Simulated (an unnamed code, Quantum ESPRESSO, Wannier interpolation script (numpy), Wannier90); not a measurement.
# HfC: intrinsic spin Hall effect, part 3 of 3

Wanted: a Wannier model of HfC with spin–orbit coupling and its spin Hall conductivity.

Quantum ESPRESSO and Wannier90; PBE, plane waves, spinors with spin–orbit coupling; Wannier interpolation.

So far. Step 9 (Berry-phase sums): The model follows the run's bands within 1.5 eV of the Fermi energy to 16 meV r.m.s. and 77 meV at worst, inside the 50 and 400 meV that were set as limits. Step 9 (Berry-phase sums): On the meshes from coarse to fine the spin Hall component z:xy at 300 K reads -552, -552 and -552 (hbar/e) S/cm. The last step changes it by under 1 %, so at the Fermi energy the sum has settled for this model.

The database entry behind the starting cell differs from later determinations by our own check (about 0.2 % long), so it need not match the best structure at ambient conditions.

### Step 10. Spin Hall conductivity by postw90

Level of this step: PBE plane-wave DFT on spinors with spin-orbit coupling, PseudoDojo norm-conserving fully relativistic potentials; Wannier interpolation, rigid bands, intrinsic parts (Wannier90).

postw90 gives one component by its own formula, as a check of size and sign.

File w.win:

```
(the same file with)
berry = true
berry_task = shc
shc_method = qiao
berry_kmesh = 20 20 20
shc_alpha = 1
shc_beta = 2
shc_gamma = 3
kubo_adpt_smr = false
kubo_smr_fixed_en_width = 0.05
fermi_energy_min = 14.3638
fermi_energy_max = 16.3638
fermi_energy_step = 0.1
```

Run with:

```console
$ OMP_NUM_THREADS=1 mpirun -n 2 postw90.x w > shc.out
```

What it wrote:

```text
[excerpt: banners, tables of k-points and intermediate centres left out]
                                    SYSTEM
                                    ------
                              Lattice Vectors (Ang)
                    a_1     0.000000   2.325000   2.325000
                    a_2     2.325000   0.000000   2.325000
                    a_3     2.325000   2.325000   0.000000
                   Unit Cell Volume:      25.13616  (Ang^3)
                        Reciprocal-Space Vectors (Ang^-1)
                    b_1    -1.351223   1.351223   1.351223
                    b_2     1.351223  -1.351223   1.351223
                    b_3     1.351223   1.351223  -1.351223
 *----------------------------------------------------------------------------*
 |   Site       Fractional Coordinate          Cartesian Coordinate (Ang)     |
 +----------------------------------------------------------------------------+
 | hf   1   0.50000   0.50000   0.50000   |    2.32500   2.32500   2.32500    |
 | c    1   0.00000   0.00000   0.00000   |    0.00000   0.00000   0.00000    |
 *----------------------------------------------------------------------------*
 *-------------------------------- POSTW90 -----------------------------------*
 |  Number of Wannier Functions               :                26             |
 |  Number of electrons per state             :                 1             |
 |  Scissor shift applied to conduction bands :             0.000             |
 |  Number of valence bands                   :       not defined             |
 |  Fermi energy     :      21 steps from   14.364 to   16.364 eV             |
 |  Output verbosity (1=low, 5=high)          :                 1             |
 |  Timing Level (1=low, 5=high)              :                 1             |
[... cut ...]
 +----------------------------------------------------------------------------+
 | Completeness relation is fully satisfied [Eq. (B1), PRB 56, 12847 (1997)]  |
 +----------------------------------------------------------------------------+
 |                  b_k Vectors (Ang^-1) and Weights (Ang^2)                  |
 |                  ----------------------------------------                  |
 |            No.         b_k(x)      b_k(y)      b_k(z)        w_b           |
 |            ---        --------------------------------     --------        |
 +----------------------------------------------------------------------------+
 |                           b_k Directions (Ang^-1)                          |
 |                           -----------------------                          |
 |            No.           x           y           z                         |
 |            ---        --------------------------------                     |
 +----------------------------------------------------------------------------+
 Reading restart information from file w.chk :
 written on   at 21:46:09 ... done
 Reading overlaps from w.mmn in get_AA_R
 Reading spin matrices from w.spn in get_SS_R : Created
 Reading spin matrices from w.spn in get_SHC_R : Created
 Reading overlaps from w.mmn in get_SHC_R
 Properties calculated in module  b e r r y
   * Spin Hall Conductivity
     Qiao's SHC (Phys.Rev.B 98.214402)
     Fermi energy scan
 Calculation started
 Interpolation grid: 20 20 20
 Using fixed smearing
       fixed smearing width    0.050 eV
 Output data files related to Spin Hall conductivity:
   * w-shc-fermiscan.dat
 All done: postw90 exiting
```

Hardware: 2 MPI ranks of Arm Neoverse V2, shared host.

T = 0 K, mesh [20, 20, 20]. The spin Hall conductivity, z:xy by shift of the Fermi energy, zero at the Fermi energy typed for the model:

```tsv
shift of the Fermi energy (eV)	spin Hall conductivity, z:xy ((hbar/e) S/cm)
-1.000	-34.7
-0.900	-66.2
-0.800	-114
-0.700	-134
-0.600	11.5
-0.500	-1031
-0.400	-824
-0.300	-910
-0.200	-808
-0.100	-742
0.000	-693
0.100	-466
0.200	-396
0.300	-174
0.400	-173
0.500	-126
0.600	-107
0.700	-128
0.800	-86.5
0.900	-68.8
1.000	-71.8
```

The scan is centred on the Fermi energy typed for the model. At zero temperature and on this coarse mesh it is a rough check: at zero shift it gives -693, and the dense sum at 300 K gave -552 for this component, at a Fermi energy moved by +110 meV. The two also damp close pairs of states differently (0.05 and 0.02 eV), which matters where spin–orbit splittings are that small.

### Step 11. A check by hand

The volume an atom is 12.57 Å³, and its cube root, d = 2.32 Å, serves as a length scale. One conductance quantum over that length gives (e²/h)/d = 3.874×10⁻⁵ S / 2.32×10⁻⁸ cm = 1670 S/cm. The computed -552 (ħ/e) × S/cm is -0.33 of that. For a sample with a resistivity of 50 μΩ cm (σ = 2×10⁴ S/cm, a value assumed for the example) the spin Hall angle, θ = (2e/ħ) σ_s/σ, would be 2 × -552/20000 = -5.5 %; authors who leave out the factor 2 quote half of that.

### Step 12. Outcome

| Quantity | Value |
| --- | --- |
| spin Hall conductivity z:xy (spin:current,field) at 300 K | -552 (hbar/e) S/cm |
| Wannier functions | 26, miss along the path 16 meV r.m.s. near the Fermi energy |

What this shows: The spin Hall conductivity z:xy is -552 (hbar/e) S/cm, a sizeable value. Within ±1.0 eV this spin Hall component is largest in size, about -954, with the Fermi energy shifted by -0.35 eV; away from zero shift the mesh wasn't checked. Only the intrinsic part is computed; wherever there are carriers, scattering adds side-jump and skew parts of either sign.

[Logs and program files are shortened in this print: banners, set-up blocks, solver, clock and traceback lines can be left out without a mark of their own.]

[Logs are printed without paths, hosts, clocks, repeated set-up lines and the standing remarks that a program may print on its own settings, such as how far it seeks lower states.]

[Hosts, paths, dates, database ids (printed as entryN), source tags and the programs' standing remarks are cut or masked in the printed files.]

[Where a cell is said to come from a database of computed structures, the database is the Materials Project.]

[Lattice constants of own cells that a recipe calls measured were typed without a cited source.]

[This study's Quantum ESPRESSO runs used version 7.5.]
